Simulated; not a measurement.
**AlAs (F-43m) under biaxial strain in the (111) plane**

Aim: how do the optical modes of AlAs (F-43m) shift and split under this strain?

Main program and level: unnamed code; DFT PBE, scalar-relativistic, plane waves, PAW; PAW set soft_1.

## (1) Set-up

Symmetry: F-43m, No. 216, cubic system. Conventional cell: a = 5.661 Å, b = 5.661 Å, c = 5.661 Å, α = 90.00°, β = 90.00°, γ = 90.00°. Al has 4 As at 2.45 Å nearest. Nearest to As lie 4 Al at 2.45 Å. Farther neighbours are not listed.

## (2) Bringing the structure to rest

The cell and atoms are relaxed, since residual forces and stress would shift the frequencies.

Contents of input.yaml:

```yaml
crystal:
  lattice:
    - [0.0, 2.8304, 2.8304]
    - [2.8304, 0.0, 2.8304]
    - [2.8304, 2.8304, 0.0]
  atoms:
    - { symbol: Al, position: [0.0, 0.0, 0.0] }
    - { symbol: As, position: [0.75, 0.75, 0.75] }
kpoints:
  mp_grid: { grid: [8, 8, 8] }
hamiltonian:
  xc: pbe
  pseudopotentials: { kind: paw, paw: { folder: soft_1 } }
scf:
  occupations: { method: gaussian, width: 0.02 }
output:
  forces: true
  stress: true
  eigenvalues: true
relax:
  adjacent_minimum: "off"
  f_tol: 0.005
  max_steps: 80
  cell: { stress_tol: 0.05 }
```

On the command line:

```sh
> dft run input.yaml --threads 4 --pin off --max-ram 10240MiB --backend cpu --events-out ev --progress --plain --runs-dir out
```

Numbers of over 12 decimals in the logs are rounded to 6 here.

Log:

```text
Engine: dft, x86_64-unknown-linux-gnu
Pseudopotentials: kind: paw
Pseudopotential: Al, paw, valence charge 3, recommended cutoff 420 eV (normal), soft_1/Al.paw
Pseudopotential: As, paw, valence charge 15, recommended cutoff 420 eV (normal), soft_1/As.paw
Functional definition: PBE
  parameter kappa = 0.804
  parameter beta = 0.066725
  exchange = pbe_x(kappa = kappa, mu = beta*pi^2/3)
  correlation = pbe_c(beta = beta)
Crystal: 2 atoms, lattice volume = 45.350 Å³
Basis set: ecut = 420 eV, 893 PW (Γ), exchange–correlation on 54×54×54 points (8 copies of the dense FFT grid, shifted against one another)
Bands: 13, of which v1, the nominal top of the filled ones, is band 9 counted from 1 (8 counted from 0)
Symmetry: 24 space group operations
Space group: F-43m (ITA 216), of the structure as read, at distance tolerance 3.6e-5 Å
k-points: 29 of 512 (time reversal used)
Non-local potential: Al, projectors of the file, l = 0: 2, l = 1: 2, l = 2: 1
Non-local potential: As, projectors of the file, l = 0: 2, l = 1: 2, l = 2: 3, l = 3: 1
PAW form: soft (Blöchl's): semilocal exchange-correlation on the pseudo side does not see the compensation charge
PAW one-centre angular grid: Al, 110 points (default); XC on 64 Gauss nodes
PAW one-centre angular grid: As, 590 points (default); XC on 64 Gauss nodes
Initial density: superposition of atomic densities (chi_scale 0.1, normalization cell, long waves kept (reshape's long-wave potential 0.00 eV rms))
Initial wavefunctions: pseudopotential atomic-orbital guess
Functional: x = pbe(κ = 0.804, μ = 0.219515), c = pbe(β = 0.066725)
SCF iter   1: F=—  HF=-5394.738743 eV  |F-HF|=—  |Δ(HF+E_count)|=         —  Δρ=3.65e-2  dr2=6.77e-1  ethr=3.10e-3  ⟨swp⟩=5.9  Hψ=2308  notcnv=0
preconditioner: auto → none  [insulator: Δε(μ)=1.808 eV  Ē_g=10.102 eV  σ=0.020 eV  W_gap=1.00  n_scr=14 (ndim 8)  ℏωp=15.6 eV  f_vac=0.000  D(μ)=0.00/eV (n_scr^D=0)  ε∞_Penn≈3.4]
SCF iter   2: F=—  HF=-5394.621606 eV  |F-HF|=—  |Δ(HF+E_count)|=   1.17e-1  Δρ=1.68e-2  dr2=9.46e-2  ethr=3.10e-3  ⟨swp⟩=2.1  Hψ=734  notcnv=0
SCF iter   3: F=—  HF=-5394.612699 eV  |F-HF|=—  |Δ(HF+E_count)|=   8.91e-3  Δρ=4.25e-3  dr2=9.41e-3  ethr=5.26e-4  ⟨swp⟩=3.0  Hψ=754  notcnv=0
SCF iter   4: F=—  HF=-5394.609955 eV  |F-HF|=—  |Δ(HF+E_count)|=   2.74e-3  Δρ=8.24e-4  dr2=1.61e-4  ethr=5.23e-5  ⟨swp⟩=2.1  Hψ=757  notcnv=0
SCF iter   5: F=—  HF=-5394.610002 eV  |F-HF|=—  |Δ(HF+E_count)|=   4.76e-5  Δρ=2.01e-4  dr2=7.18e-6  ethr=8.94e-7  ⟨swp⟩=2.6  Hψ=490  notcnv=0
SCF iter   6: F=—  HF=-5394.610025 eV  |F-HF|=—  |Δ(HF+E_count)|=   2.30e-5  Δρ=2.37e-5  dr2=1.27e-7  ethr=3.99e-8  ⟨swp⟩=2.2  Hψ=472  notcnv=0
SCF iter   7: F=-5394.610025 eV  HF=-5394.610025 eV  |F-HF|=1.89e-10  |Δ(HF+E_count)|=   1.87e-7  Δρ=1.76e-6  dr2=1.63e-9  ethr=5.56e-10  ⟨swp⟩=5.1  Hψ=1791  notcnv=0
SCF 1 converged in 7 iterations: F = -5394.610025 eV  dr2 = 1.63e-9
  greatest PAW one-centre occupation: 0.999 electrons in one spin orbital (limit 2), on the As atom at site 1 (counted from 0), in its partial waves of l = 2
relax step   1: F+E_penalty+E_count = -5394.61002543 eV  Δ(F+E_penalty+E_count) = +0.000e0 eV  max|allowed force component| = 1.041e-16 eV/Å  Δτ_max = 0.0000 Å  P = +2.573 GPa  Ω = 45.350 Å³  (7 SCF iters, dr2 threshold 1.00e-7 eV, accepted)
Crystal: 2 atoms, lattice volume = 46.750 Å³
Basis set: ecut = 420 eV, 941 PW (Γ), exchange–correlation on 54×54×54 points (8 copies of the dense FFT grid, shifted against one another)
Initial density: handed on by an earlier stage of this run
Initial wavefunctions: those handed on with the density
iter 1 solved again at ethr=6.61e-6 eV; its pass at ethr=3.10e-3 eV (dr2=1.19e-3 eV) is discarded
SCF iter   1: F=—  HF=-5394.622534 eV  |F-HF|=—  |Δ(HF+E_count)|=         —  Δρ=1.29e-3  dr2=1.18e-3  ethr=6.61e-6  ⟨swp⟩=1.2  Hψ=2710  notcnv=0
preconditioner: auto → none  [insulator: Δε(μ)=1.487 eV  Ē_g=9.755 eV  σ=0.020 eV  W_gap=1.00  n_scr=14 (ndim 8)  ℏωp=15.4 eV  f_vac=0.010  D(μ)=0.00/eV (n_scr^D=0)  ε∞_Penn≈3.5]
SCF iter   2: F=—  HF=-5394.622309 eV  |F-HF|=—  |Δ(HF+E_count)|=   2.24e-4  Δρ=5.63e-4  dr2=1.68e-4  ethr=6.56e-6  ⟨swp⟩=2.2  Hψ=487  notcnv=0
SCF iter   3: F=—  HF=-5394.622317 eV  |F-HF|=—  |Δ(HF+E_count)|=   7.87e-6  Δρ=1.36e-4  dr2=1.64e-5  ethr=9.33e-7  ⟨swp⟩=2.8  Hψ=648  notcnv=0
SCF iter   4: F=—  HF=-5394.622313 eV  |F-HF|=—  |Δ(HF+E_count)|=   4.65e-6  Δρ=4.04e-5  dr2=4.95e-7  ethr=9.10e-8  ⟨swp⟩=2.0  Hψ=638  notcnv=0
SCF iter   5: F=-5394.622313 eV  HF=-5394.622313 eV  |F-HF|=1.35e-8  |Δ(HF+E_count)|=   5.56e-7  Δρ=5.97e-6  dr2=1.14e-8  ethr=1.11e-9  ⟨swp⟩=5.5  Hψ=1752  notcnv=0
SCF 2 converged in 5 iterations: F = -5394.622313 eV  dr2 = 1.14e-8
relax step   2: F+E_penalty+E_count = -5394.62231323 eV  Δ(F+E_penalty+E_count) = -1.229e-2 eV  max|allowed force component| = 2.886e-17 eV/Å  Δτ_max = 0.0000 Å  P = +0.337 GPa  Ω = 46.750 Å³  energy of the carried Pulay correction = -1.723e-4 eV  (5 SCF iters, dr2 threshold 2.00e-7 eV, accepted)
Crystal: 2 atoms, lattice volume = 46.968 Å³
iter 1 solved again at ethr=1.62e-7 eV; its pass at ethr=3.10e-3 eV (dr2=2.92e-5 eV) is discarded
SCF iter   1: F=—  HF=-5394.622521 eV  |F-HF|=—  |Δ(HF+E_count)|=         —  Δρ=1.93e-4  dr2=2.71e-5  ethr=1.62e-7  ⟨swp⟩=2.0  Hψ=2612  notcnv=0
preconditioner: auto → none  [insulator: Δε(μ)=1.502 eV  Ē_g=9.735 eV  σ=0.020 eV  W_gap=1.00  n_scr=14 (ndim 8)  ℏωp=15.3 eV  f_vac=0.007  D(μ)=0.00/eV (n_scr^D=0)  ε∞_Penn≈3.5]
SCF iter   2: F=—  HF=-5394.622529 eV  |F-HF|=—  |Δ(HF+E_count)|=   7.31e-6  Δρ=8.55e-5  dr2=3.92e-6  ethr=1.51e-7  ⟨swp⟩=2.4  Hψ=485  notcnv=0
SCF iter   3: F=—  HF=-5394.622529 eV  |F-HF|=—  |Δ(HF+E_count)|=  9.80e-10  Δρ=2.15e-5  dr2=4.13e-7  ethr=2.18e-8  ⟨swp⟩=3.0  Hψ=651  notcnv=0
SCF iter   4: F=-5394.622529 eV  HF=-5394.622529 eV  |F-HF|=1.13e-8  |Δ(HF+E_count)|=   9.33e-8  Δρ=6.25e-6  dr2=1.21e-8  ethr=1.11e-9  ⟨swp⟩=5.4  Hψ=1854  notcnv=0
SCF 3 converged in 4 iterations: F = -5394.622529 eV  dr2 = 1.21e-8
relax step   3: F+E_penalty+E_count = -5394.62252859 eV  Δ(F+E_penalty+E_count) = -2.154e-4 eV  max|allowed force component| = 4.152e-17 eV/Å  Δτ_max = 0.0000 Å  P = +0.019 GPa  Ω = 46.968 Å³  energy of the carried Pulay correction = -1.987e-4 eV  (4 SCF iters, dr2 threshold 2.00e-7 eV, accepted)
Basis set: ecut = 420 eV, 941 PW (Γ), exchange–correlation on 60×60×60 points (8 copies of the dense FFT grid, shifted against one another)
Initial wavefunctions: pseudopotential atomic-orbital guess (no wavefunctions were taken with the density)
iter 1 solved again at ethr=1.58e-7 eV; its pass at ethr=3.10e-3 eV (dr2=2.84e-5 eV) is discarded
SCF iter   1: F=—  HF=-5394.622765 eV  |F-HF|=—  |Δ(HF+E_count)|=         —  Δρ=2.95e-5  dr2=5.69e-8  ethr=1.58e-7  ⟨swp⟩=3.0  Hψ=3283  notcnv=0
preconditioner: auto → none  [insulator: Δε(μ)=1.504 eV  Ē_g=9.736 eV  σ=0.020 eV  W_gap=1.00  n_scr=14 (ndim 8)  ℏωp=15.3 eV  f_vac=0.006  D(μ)=0.00/eV (n_scr^D=0)  ε∞_Penn≈3.5]
SCF iter   2: F=—  HF=-5394.622758 eV  |F-HF|=—  |Δ(HF+E_count)|=   7.12e-6  Δρ=1.53e-5  dr2=1.71e-8  ethr=3.16e-10  ⟨swp⟩=2.0  Hψ=638  notcnv=0
SCF iter   3: F=—  HF=-5394.622759 eV  |F-HF|=—  |Δ(HF+E_count)|=   1.18e-6  Δρ=3.01e-6  dr2=8.16e-10  ethr=9.49e-11  ⟨swp⟩=2.0  Hψ=493  notcnv=0
SCF iter   4: F=—  HF=-5394.622759 eV  |F-HF|=—  |Δ(HF+E_count)|=   4.65e-8  Δρ=4.63e-7  dr2=6.84e-11  ethr=4.53e-12  ⟨swp⟩=2.0  Hψ=638  notcnv=0
SCF iter   5: F=-5394.622759 eV  HF=-5394.622759 eV  |F-HF|=1.46e-11  |Δ(HF+E_count)|=  5.42e-10  Δρ=1.11e-7  dr2=4.29e-12  ethr=1.00e-12  ⟨swp⟩=5.9  Hψ=1495  notcnv=0
SCF 4 converged in 5 iterations: F = -5394.622759 eV  dr2 = 4.29e-12
relax step   4: F+E_penalty+E_count = -5394.62275946 eV  Δ(F+E_penalty+E_count) = -2.309e-4 eV  max|allowed force component| = 3.892e-17 eV/Å  Δτ_max = 0.0000 Å  P = +0.026 GPa  Ω = 46.968 Å³  stress off target by 2.63e-2 GPa  SCF on the basis re-selected at this cell (its energy is not comparable with the rows above)  (5 SCF iters)
basis re-selected at this cell: Δ(F+E_penalty+E_count) = -2.309e-4 eV, ΔP = +0.008 GPa vs the last step (what re-selecting the basis moved, of the pressure what is left beyond the Pulay correction that the steps carried, after the strain that the cell walked since its last selection, with what the two solves' SCF thresholds leave and, on support functions, any second-order correction that the steps lacked; it is no measure of the basis error at this ecutwfc). The dense FFT grid was sized anew with the basis: this SCF ran on 30×30×30 points, the steps before it on 27×27×27, so part of this shift can come from that change (see relax.cell in the input reference). [rest of the remark cut]
SCF converged after 5 iterations
Free energy (F): -5394.622759 eV
Harris-Foulkes:  -5394.622759 eV  (|F-HF|=1.46e-11)
Internal energy: -5394.622759 eV  (E = F + TS)
E sigma→0 (E₀):  -5394.622759 eV
Fermi energy:    6.492907 eV
--- Per-component energies (eV) ---
  E_band       = -277.010731
  E_kinetic    = 119.970521
  E_local      = -2407.033426  (includes V_loc(G=0)·N_el)
  E_nonlocal   = -383.268801
  E_hartree    = 1305.981457
  E_xc         = -107.892820
  E_vxc        = -102.655823  (∫ρ·V_xc dr)
  E_paw        = -2482.970341  (= ΣΔE_a)
  E_vpaw       = -115.986200  (= ΣTr[D̂ρ^β])
  E_aug_tail   = -0.000006  (compensation charges beyond the density's cutoff)
  E_ewald      = -1439.409343
  E_smearing   = -0.000000  (= −TS)
  E_closure    = 0.000000  (closes the sum)
  Σ components = -5394.622759   (vs F -5394.622759, Δ=0.00e0)
--- Forces (eV/Å), atoms counted from 1 ---
  atom   1  Al     0.00000000     0.00000000     0.00000000
  atom   2  As     0.00000000     0.00000000     0.00000000
  max |Σ_I F_I| component: 7.94e-17 eV/Å
--- Stress (GPa, compression-positive) ---
        0.026310       0.000000       0.000000
        0.000000       0.026310       0.000000
        0.000000       0.000000       0.026310
  P = ⅓ Tr σ = 0.0263 GPa (0.263 kbar)
--- Band table (eV; the first three rows and the last of 29) ---
  k-point 0: bands = [... 5 lower, -5.9283, 5.7412, 5.7412, 5.7412, 7.5226, 9.9837, 9.9837, 9.9837]
  k-point 1: bands = [... 5 lower, -5.7827, 4.3193, 5.5866, 5.5866, 8.3256, 10.2558, 10.2558, 10.3358]
  k-point 2: bands = [... 5 lower, -5.3803, 2.4234, 5.2801, 5.2801, 8.2163, 10.5989, 10.5989, 11.9915]
  k-point 28: bands = [... 5 lower, -4.0507, 0.7578, 2.7043, 3.0433, 10.0573, 11.2086, 11.3266, 11.7675]
--- Relaxed structure (3 steps of the walk, 3 accepted, 1 SCFs on fresh bases) ---
  F+E_penalty+E_count = -5394.62275946 eV   max|allowed force component| = 3.892e-17 eV/Å   (the final SCF, on the basis selected at the relaxed cell)
  cell:  # Å, volume = 46.9683 Å³
    - [0, 2.863684, 2.863684]
    - [2.863684, 0, 2.863684]
    - [2.863684, 2.863684, 0]
  atoms:
    - { symbol: Al, position: [0, 0, 0] }
    - { symbol: As, position: [0.750000, 0.750000, 0.750000] }
```

The job ended after 2.3 s (4 threads of Intel Xeon Platinum 8375C at 2.90GHz (Ice Lake), shared host; peak memory 0.38 GiB).

Step by step:

```
step  energy less that of the first step (eV)  largest force component (eV/Å)  pressure (GPa)  volume (Å³)
   1                                   0.0000                          0.0000            2.57        45.35
   2                                  -0.0123                          0.0000            0.34        46.75
   3                                  -0.0125                          0.0000            0.02        46.97
  4*                                  -0.0127                          0.0000            0.03        46.97
```

Relaxation steps marked * repeat the geometry before them on a plane-wave basis chosen anew for their cell, so energy and pressure can jump there.

The run keeps the 24 symmetry operations that it works with, so distortions that break them were not tested.

```
conventional cell, symmetrised  before  after  change
                         a (Å)   5.661  5.727  +1.2 %
                         b (Å)   5.661  5.727  +1.2 %
                         c (Å)   5.661  5.727  +1.2 %
              volume (Å³/atom)   22.67  23.48  +3.6 %
```

The relaxed structure:

```xyz
2
Lattice="0.0000 2.8637 2.8637 2.8637 0.0000 2.8637 2.8637 2.8637 0.0000" Properties=species:S:1:pos:R:3 pbc="T T T"
Al    0.0000    0.0000    0.0000
As    4.2955    4.2955    4.2955
```

Numbers from this step:

| Property | Result |
| --- | --- |
| pressure | 0.02631 GPa |
| gap on the k-mesh | 1.503 eV |
| volume per atom | 23.48 Å³ |

In this step the volume went from 22.67 to 23.48 Å³/atom.

## (3) Tight relaxation

A first tight relaxation and response on 8×8×8 k points, not shown, drew a warning on the mesh, so the tight relaxation is repeated on 12×12×12 points.

input.yaml, the sections that differ from step 2:

```yaml
crystal:
  lattice:
    - [0.0, 2.8640192808, 2.8640192808]
    - [2.8640192808, 0.0, 2.8640192808]
    - [2.8640192808, 2.8640192808, 0.0]
  atoms:
    - { symbol: Al, position: [0.0, 0.0, 0.0] }
    - { symbol: As, position: [0.75, 0.75, 0.75] }
kpoints:
  mp_grid: { grid: [12, 12, 12] }
scf:
  occupations: { method: fixed }
relax:
  adjacent_minimum: "off"
  f_tol: 0.001
  max_steps: 60
  cell: { stress_tol: 0.01 }
# hamiltonian, output: as in step 2
```

Log:

```text
[...]
Crystal: 2 atoms, lattice volume = 46.985 Å³
Basis set: ecut = 420 eV, 941 PW (Γ), exchange–correlation on 60×60×60 points (8 copies of the dense FFT grid, shifted against one another)
Bands: 13, of which v1, the nominal top of the filled ones, is band 9 counted from 1 (8 counted from 0)
Symmetry: 24 space group operations
[...]
k-points: 72 of 1728 (time reversal used)
[...]
k-point 71: bands = [... 5 lower, -4.0550, 0.7545, 2.7011, 3.0400, 10.0528, 11.2024, 11.3213, 11.7629]
--- Relaxed structure (1 steps of the walk, 1 accepted, 1 SCFs on fresh bases) ---
[...]
cell:  # Å, volume = 46.9848 Å³
    - [0.0, 2.8640192808, 2.8640192808]
    - [2.8640192808, 0.0, 2.8640192808]
    - [2.8640192808, 2.8640192808, 0.0]
  atoms:
    - { symbol: Al, position: [0.0, 0.0, 0.0] }
    - { symbol: As, position: [0.750000, 0.750000, 0.750000] }
[key lines of the parts left out:]
SCF converged after 6 iterations
Free energy (F): -5394.624367 eV
Fermi energy:    5.736434 eV
P = ⅓ Tr σ = 0.0062 GPa (0.062 kbar)
```

Wall time 2.2 s (4 threads); peak memory 0.42 GiB; 7.7 s of CPU time.

Little changed from the start: no atom moved by 0.005 Å and no cell edge by 0.1 %.

This step gave:

- pressure: 0.006168 GPa
- gap on the k-mesh: 1.505 eV
- volume per atom: 23.49 Å³

The forces vanish by symmetry and the pressure is 0.006 GPa, within the tolerances set. The cell now holds 23.49 Å³/atom.

[end of part 1 of 3]

[Logs are printed without paths, hosts, clocks, repeated set-up lines and the standing remarks that a program may print on its own settings, such as how far it seeks lower states.]

[Hosts, paths, dates, database ids (printed as entryN), source tags and the programs' standing remarks are cut or masked in the printed files.]
